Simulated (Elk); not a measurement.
# MnAu4: moments or none

Wanted: the moments of MnAu4 and the energy gained by spin polarisation.

Main program and level: Elk 11.2.3 (patched build); PBE; all-electron APW+lo, Dirac cores, scalar-relativistic bands.

### 1. The structure

Symmetry: I4/m, No. 87, tetragonal system. The conventional cell has a = 6.531 Å, b = 6.531 Å, c = 4.002 Å, α = 90.00°, β = 90.00°, γ = 90.00°. Nearest to Mn lie 12 Au at 2.86 to 2.93 Å. Nearest to Au lie 9 Au at 2.85 to 2.98 Å and 3 Mn at 2.86 to 2.93 Å. Farther neighbours are not listed.

The cell comes from a database of computed structures and need not be the stable phase.

### 2. Run 1 (ferro +)

The parallel start comes first: it fits the smallest cell, keeps the most symmetry and shows whether parallel moments form.

The last three numbers of an atom's line are a seed field in its sphere. It points against the wanted moment and shrinks by the factor reducebf each loop.

elk.in

```
tasks
  0
  33
  73

xctype
  20

rgkmax
  7.0

nempty
  8

swidth
  0.003675

reducebf
  0.5

epsengy
  1e-05

maxscl
  100

lmaxi
  3

spinpol
  .true.

sppath
  './'

avec
  -6.17047858567 6.17047858567 3.78145286432
  6.17047858567 -6.17047858567 3.78145286432
  6.17047858567 6.17047858567 -3.78145286432

atoms
  2
  'Mn.in'
  1
  0.0000000000 0.0000000000 0.0000000000   0.000000 0.000000 -0.175000
  'Au.in'
  4
  0.6015449600 0.7953882600 0.3969332300   0.000000 0.000000 0.000000
  0.7953882600 0.3984550400 0.1938433000   0.000000 0.000000 0.000000
  0.2046117400 0.6015449600 0.8061567000   0.000000 0.000000 0.000000
  0.3984550400 0.2046117400 0.6030667700   0.000000 0.000000 0.000000

ngridk
  14 14 14

plot3d
  0 0 0
  1 0 0
  0 1 0
  0 0 1
  26 26 26
```

Run with:

```bash
$ OMP_NUM_THREADS=16 elk
```

Numbers of over 12 decimals in the logs are rounded to 6 here.

What it wrote:

```text
Warning(init1): few empty states an atom for a second variation :    8.000000000
 they are its basis, with spin, DFT+U, afieldc (12 by default), in Hartree-Fock and RDMFT; 30 and more for pressures
Warning(gndstate): core states of species 2 leak from the muffin-tin :   0.2013592403E-03

--- INFO.OUT ---
┌─────────────────────────┐
│ Elk code version 11.2.3 │
└─────────────────────────┘

All units are atomic (Hartree, Bohr, etc.)

┌─────────────────────────────────────────────────┐
│ Ground-state run starting from atomic densities │
└─────────────────────────────────────────────────┘

Lattice vectors :
  -6.170478586       6.170478586       3.781452864
   6.170478586      -6.170478586       3.781452864
   6.170478586       6.170478586      -3.781452864

Reciprocal lattice vectors :
  0.7214938067E-17  0.5091327374      0.8307898489
  0.5091327374      0.7214938067E-17  0.8307898489
  0.5091327374      0.5091327374     -0.2726270910E-17

Unit cell volume      :    575.9123365
Brillouin zone volume :   0.4307082827

Muffin-tin inner radius fraction :   0.1000000000E-01

Nuclei treated as point charges

Species : 1 (Mn)
 parameters loaded from : Mn.in
 name : manganese
 nuclear charge    :   -25.00000000
 electronic charge :    25.00000000
 atomic mass :    100145.9370
 muffin-tin radius :    2.400000000
 number of radial points in muffin-tin :    993
 inner part over the whole radius :   0.9953723401E-02
 number on inner part of muffin-tin    :    700
 approximate nuclear radius :   0.7074591925E-04
 number of mesh points to nuclear radius :    330
 atomic positions (lattice), magnetic fields (Cartesian) :
  1 :   0.00000000  0.00000000  0.00000000    0.00000000  0.00000000 -0.17500000

Species : 2 (Au)
 parameters loaded from : Au.in
 name : gold
 nuclear charge    :   -79.00000000
 electronic charge :    79.00000000
 atomic mass :    359048.0562
 muffin-tin radius :    2.666673100
 number of radial points in muffin-tin :   1393
 inner part over the whole radius :   0.9949535522E-02
 number on inner part of muffin-tin    :    999
 approximate nuclear radius :   0.1033733540E-03
 number of mesh points to nuclear radius :    525
 atomic positions (lattice), magnetic fields (Cartesian) :
  1 :  -0.39845504 -0.20461174  0.39693323    0.00000000  0.00000000  0.00000000
  2 :  -0.20461174  0.39845504  0.19384330    0.00000000  0.00000000  0.00000000
  3 :   0.20461174 -0.39845504 -0.19384330    0.00000000  0.00000000  0.00000000
  4 :   0.39845504  0.20461174 -0.39693323    0.00000000  0.00000000  0.00000000

Total number of atoms per unit cell :    5
Total muffin-tin volume :    375.6356295
 ratio of muffin-tin to unit cell volume :   0.6522444576

Spin treatment :
 spin-polarised
 global magnetic field (Cartesian) :    0.000000000       0.000000000       0.000000000
 collinear magnetisation in z-direction

Number of Bravais lattice symmetries :   16
Number of crystal symmetries         :    8
Crystal has inversion symmetry
Real symmetric eigensolver will be used

k-point grid :     14    14    14
k-point offset :    0.000000000       0.000000000       0.000000000
k-point set is reduced with full crystal symmetry group
Total number of k-points :      376

Muffin-tin radius times maximum |G+k| :    7.000000000
 using average radius
Maximum |G+k| for APW functions       :    2.678566153
Maximum (1/2)|G+k|²                   :    3.587358318
Maximum |G| for potential and density :    12.00000000
Constant for pseudocharge density :    8
 order of it for each species :   15  15
 order of it for pair densities of each species (exact exchange by exxq0 0: 15) :    7  10
Radial integration step length :    1

G-vector grid sizes :     40    40    40
Number of G-vectors :    16819

Maximum angular momentum used for
 APW functions            :    8
 outer part of muffin-tin :    6
 inner part of muffin-tin :    3

Total nuclear charge    :   -341.0000000
Total core charge       :    202.0000000
Total valence charge    :    139.0000000
Total excess charge     :    0.000000000
Total electronic charge :    341.0000000

Effective Wigner radius, rₛ :   0.7387618572

Number of empty states         :     40
Total number of valence states :    220
Total number of core states    :    202

Third-order local-orbitals added for an l without core states : T
Total number of local-orbitals :    175

Exchange-correlation functional :     20     0     0
 Perdew-Burke-Ernzerhof, Phys. Rev. Lett. 77, 3865 (1996)
 gradient requirement :    1
 generalised gradient approximation (GGA)

Smearing type :    3
 Fermi-Dirac
Smearing width :   0.3675000000E-02
Effective electronic temperature (K) :    1160.473216

Mixing type :    3
 Broyden mixing, J. Phys. A: Math. Gen. 17, L317 (1984)

Kohn-Sham potential initialised from atomic data

┌──────────────────────────────┐
│ Self-consistent loop started │
└──────────────────────────────┘

┌─────────────────┐
│ Loop number : 1 │
└─────────────────┘

Energies :
 Fermi                       :     0.122047
 sum of occupied eigenvalues :     -47573.125340518
 electron kinetic            :      88691.785926241
 core electron kinetic       :      85069.942669744
 Coulomb                     :     -164527.65565073
 Coulomb potential           :     -134364.46974173
 nuclear-nuclear             :     -7239.6666776736
 electron-nuclear            :     -180393.34085950
 Hartree                     :      23105.351886439
 Madelung                    :     -97345.420779867
 xc potential                :     -1900.3490360896
 xc effective B-field        :    -0.68599719496458E-01
 external B-field            :      0.000000
 exchange                    :     -1492.3713452355
 correlation                 :     -20.596749953518
 electron entropic           :    -0.77810559702748E-02
 total energy                :     -77348.845600738
 (external B-field energy excluded from total)

Density of states at Fermi energy :    174.9096339
 (states/Hartree/unit cell)

Estimated indirect band gap :   0.2464023521E-04
 from k-point 219 to k-point 83
Estimated direct band gap   :   0.3832254378E-03
 at k-point 270

Charges :
 core                        :    202.0000000
 valence                     :    139.0000000
 interstitial                :    6.246647101
 muffin-tins (core leakage)
  species : 1 (Mn)
   atom 1                    :    25.83136721     ( -0.2246776525E-06)
  species : 2 (Au)
   atom 1                    :    77.23049642     (  0.2220388454E-03)
   atom 2                    :    77.23049642     (  0.2220388454E-03)
   atom 3                    :    77.23049642     (  0.2220388454E-03)
   atom 4                    :    77.23049642     (  0.2220388454E-03)
[...]
species : 2 (Au)
   atom 1                    :   0.1063318162
   atom 2                    :   0.1063318162
   atom 3                    :   0.1063318162
   atom 4                    :   0.1063318162
 total in muffin-tins        :    2.343420377
 total moment                :    2.297366050

┌─────────────────┐
│ Loop number : 2 │
└─────────────────┘

Energies :
 Fermi                       :     0.127349
 sum of occupied eigenvalues :     -47573.820148282
 electron kinetic            :      88691.843406791
 core electron kinetic       :      85068.525739030
 Coulomb                     :     -164530.35437302
 Coulomb potential           :     -134355.50182458
 nuclear-nuclear             :     -7239.6666776736
 electron-nuclear            :     -180407.93787056
 Hartree                     :      23117.250175221
 Madelung                    :     -97352.603460729
 xc potential                :     -1910.0507718940
 xc effective B-field        :    -0.96722701102696E-01
 external B-field            :      0.000000
 exchange                    :     -1492.3681085283
 correlation                 :     -20.596522430404
 electron entropic           :    -0.61904668351584E-02
 total energy                :     -77351.481787651
 (external B-field energy excluded from total)

Density of states at Fermi energy :    137.2946696
 (states/Hartree/unit cell)

Estimated indirect band gap :   0.5534536629E-04
 from k-point 170 to k-point 207
Estimated direct band gap   :   0.3484399574E-03
 at k-point 339

Charges :
 core                        :    202.0000000
 valence                     :    139.0000000
 interstitial                :    6.241001044
 muffin-tins (core leakage)
  species : 1 (Mn)
   atom 1                    :    25.37536383     ( -0.2246775779E-06)
  species : 2 (Au)
   atom 1                    :    77.34590878     (  0.2211331481E-03)
   atom 2                    :    77.34590878     (  0.2211331481E-03)
   atom 3                    :    77.34590878     (  0.2211331481E-03)
   atom 4                    :    77.34590878     (  0.2211331481E-03)
 total in muffin-tins        :    334.7589990
 total calculated charge     :    340.9967725
 total charge                :    341.0000000
 error                       :   0.3227461402E-02

Moments :
 interstitial                :  -0.3032973345E-01
 muffin-tins
  species : 1 (Mn)
   atom 1                    :    2.293756922
  species : 2 (Au)
   atom 1                    :   0.9848885319E-01
   atom 2                    :   0.9848885319E-01
   atom 3                    :   0.9848885319E-01
   atom 4                    :   0.9848885319E-01
 total in muffin-tins        :    2.687712335
 total moment                :    2.657382602

RMS change in Kohn-Sham potential (target) :    2.689309297     (  0.1000000000E-05)
Absolute change in total energy (target)   :    2.636186914     (  0.1000000000E-04)

[... loops 3 to 17 left out ...]

┌──────────────────┐
│ Loop number : 18 │
└──────────────────┘

Energies :
 Fermi                       :     0.295627
 sum of occupied eigenvalues :     -47543.705341887
 electron kinetic            :      88724.580393396
 core electron kinetic       :      85070.797600869
 Coulomb                     :     -164560.42044809
 Coulomb potential           :     -134286.84171080
 nuclear-nuclear             :     -7239.6666776736
 electron-nuclear            :     -180538.54086889
 Hartree                     :      23217.787098467
 Madelung                    :     -97416.999592694
 xc potential                :     -1981.1468692423
 xc effective B-field        :    -0.297156
 external B-field            :      0.000000
 exchange                    :     -1493.8575330062
 correlation                 :     -20.594312979904
 electron entropic           :    -0.19444720746992E-02
 total energy                :     -77350.293845154
 (external B-field energy excluded from total)

Density of states at Fermi energy :    43.87513753
 (states/Hartree/unit cell)

Estimated indirect band gap :   0.1031020352E-03
 from k-point 199 to k-point 211
Estimated direct band gap   :   0.2814047384E-02
 at k-point 211

Charges :
 core                        :    202.0000000
 valence                     :    139.0000000
 interstitial                :    5.621148624
 muffin-tins (core leakage)
  species : 1 (Mn)
   atom 1                    :    23.55065854     ( -0.2246776667E-06)
  species : 2 (Au)
   atom 1                    :    77.95704821     (  0.2013592287E-03)
   atom 2                    :    77.95704821     (  0.2013592287E-03)
   atom 3                    :    77.95704821     (  0.2013592287E-03)
   atom 4                    :    77.95704821     (  0.2013592287E-03)
 total in muffin-tins        :    335.3788514
 total calculated charge     :    340.9969443
 total charge                :    341.0000000
 error                       :   0.3055716724E-02

Moments :
 interstitial                :   0.1119766123
 muffin-tins
  species : 1 (Mn)
   atom 1                    :    3.977547075
  species : 2 (Au)
   atom 1                    :   0.1443372115E-01
   atom 2                    :   0.1443372115E-01
   atom 3                    :   0.1443372115E-01
   atom 4                    :   0.1443372115E-01
 total in muffin-tins        :    4.035281959
 total moment                :    4.147258571

RMS change in Kohn-Sham potential (target) :   0.4933110610E-06 (  0.1000000000E-05)
Absolute change in total energy (target)   :   0.8108530892E-05 (  0.1000000000E-04)

Convergence targets achieved

┌──────────────────┐
│ Loop number : 19 │
└──────────────────┘

Energies :
 Fermi                       :     0.295627
 sum of occupied eigenvalues :     -47543.705329774
 electron kinetic            :      88724.580406364
 core electron kinetic       :      85070.797615076
 Coulomb                     :     -164560.42045046
 Coulomb potential           :     -134286.84169368
 nuclear-nuclear             :     -7239.6666776736
 electron-nuclear            :     -180538.54089091
 Hartree                     :      23217.787118116
 Madelung                    :     -97416.999603624
 xc potential                :     -1981.1468845932
 xc effective B-field        :    -0.297158
 external B-field            :      0.000000
 exchange                    :     -1493.8575335294
 correlation                 :     -20.594312904066
 electron entropic           :    -0.19444692930577E-02
 total energy                :     -77350.293835003
 (external B-field energy excluded from total)

Density of states at Fermi energy :    43.87508526
 (states/Hartree/unit cell)

Estimated indirect band gap :   0.1030872152E-03
 from k-point 199 to k-point 211
Estimated direct band gap   :   0.2814405230E-02
 at k-point 211

Charges :
 core                        :    202.0000000
 valence                     :    139.0000000
 interstitial                :    5.621148500
 muffin-tins (core leakage)
  species : 1 (Mn)
   atom 1                    :    23.55065707     ( -0.2246776845E-06)
  species : 2 (Au)
   atom 1                    :    77.95704861     (  0.2013592403E-03)
   atom 2                    :    77.95704861     (  0.2013592403E-03)
   atom 3                    :    77.95704861     (  0.2013592403E-03)
   atom 4                    :    77.95704861     (  0.2013592403E-03)
 total in muffin-tins        :    335.3788515
 total calculated charge     :    340.9969443
 total charge                :    341.0000000
 error                       :   0.3055716796E-02

Moments :
 interstitial                :   0.1119766638
 muffin-tins
  species : 1 (Mn)
   atom 1                    :    3.977555603
  species : 2 (Au)
   atom 1                    :   0.1443328676E-01
   atom 2                    :   0.1443328676E-01
   atom 3                    :   0.1443328676E-01
   atom 4                    :   0.1443328676E-01
 total in muffin-tins        :    4.035288750
 total moment                :    4.147265413

┌──────────────────────────────┐
│ Self-consistent loop stopped │
└──────────────────────────────┘

Warning : core states of species 2 leak from the muffin-tin :   0.2013592403E-03

Wrote STATE.OUT
```

Run time: 26 min. Hardware: 16 threads of Arm Neoverse V2, shared host; peak memory 3.8 GiB; 5.7 h of CPU time.

Spin moment in the muffin-tin sphere by atom:

| atom | spin moment in the muffin-tin sphere (μB) |
| --- | --- |
| Mn1 | 3.98 |
| Au2 | 0.01 |
| Au3 | 0.01 |
| Au4 | 0.01 |
| Au5 | 0.01 |

This step gave:

| Quantity | Value |
| --- | --- |
| density of states at the Fermi level | 1.612 states/eV/cell |
| moment between the spheres | 0.1120 μB |
| magnetization | 4.147 μB |
| final state | ferromagnetic |

After 19 cycles the largest moment stands at 3.98 μB.

[end of part 1 of 2]

[Logs and program files are shortened in this print: banners, set-up blocks, solver, clock and traceback lines can be left out without a mark of their own.]

[Logs are printed without paths, hosts, clocks, repeated set-up lines and the standing remarks that a program may print on its own settings, such as how far it seeks lower states.]

[Hosts, paths, dates, database ids (printed as entryN), source tags and the programs' standing remarks are cut or masked in the printed files.]

[Where a cell is said to come from a database of computed structures, the database is the Materials Project.]
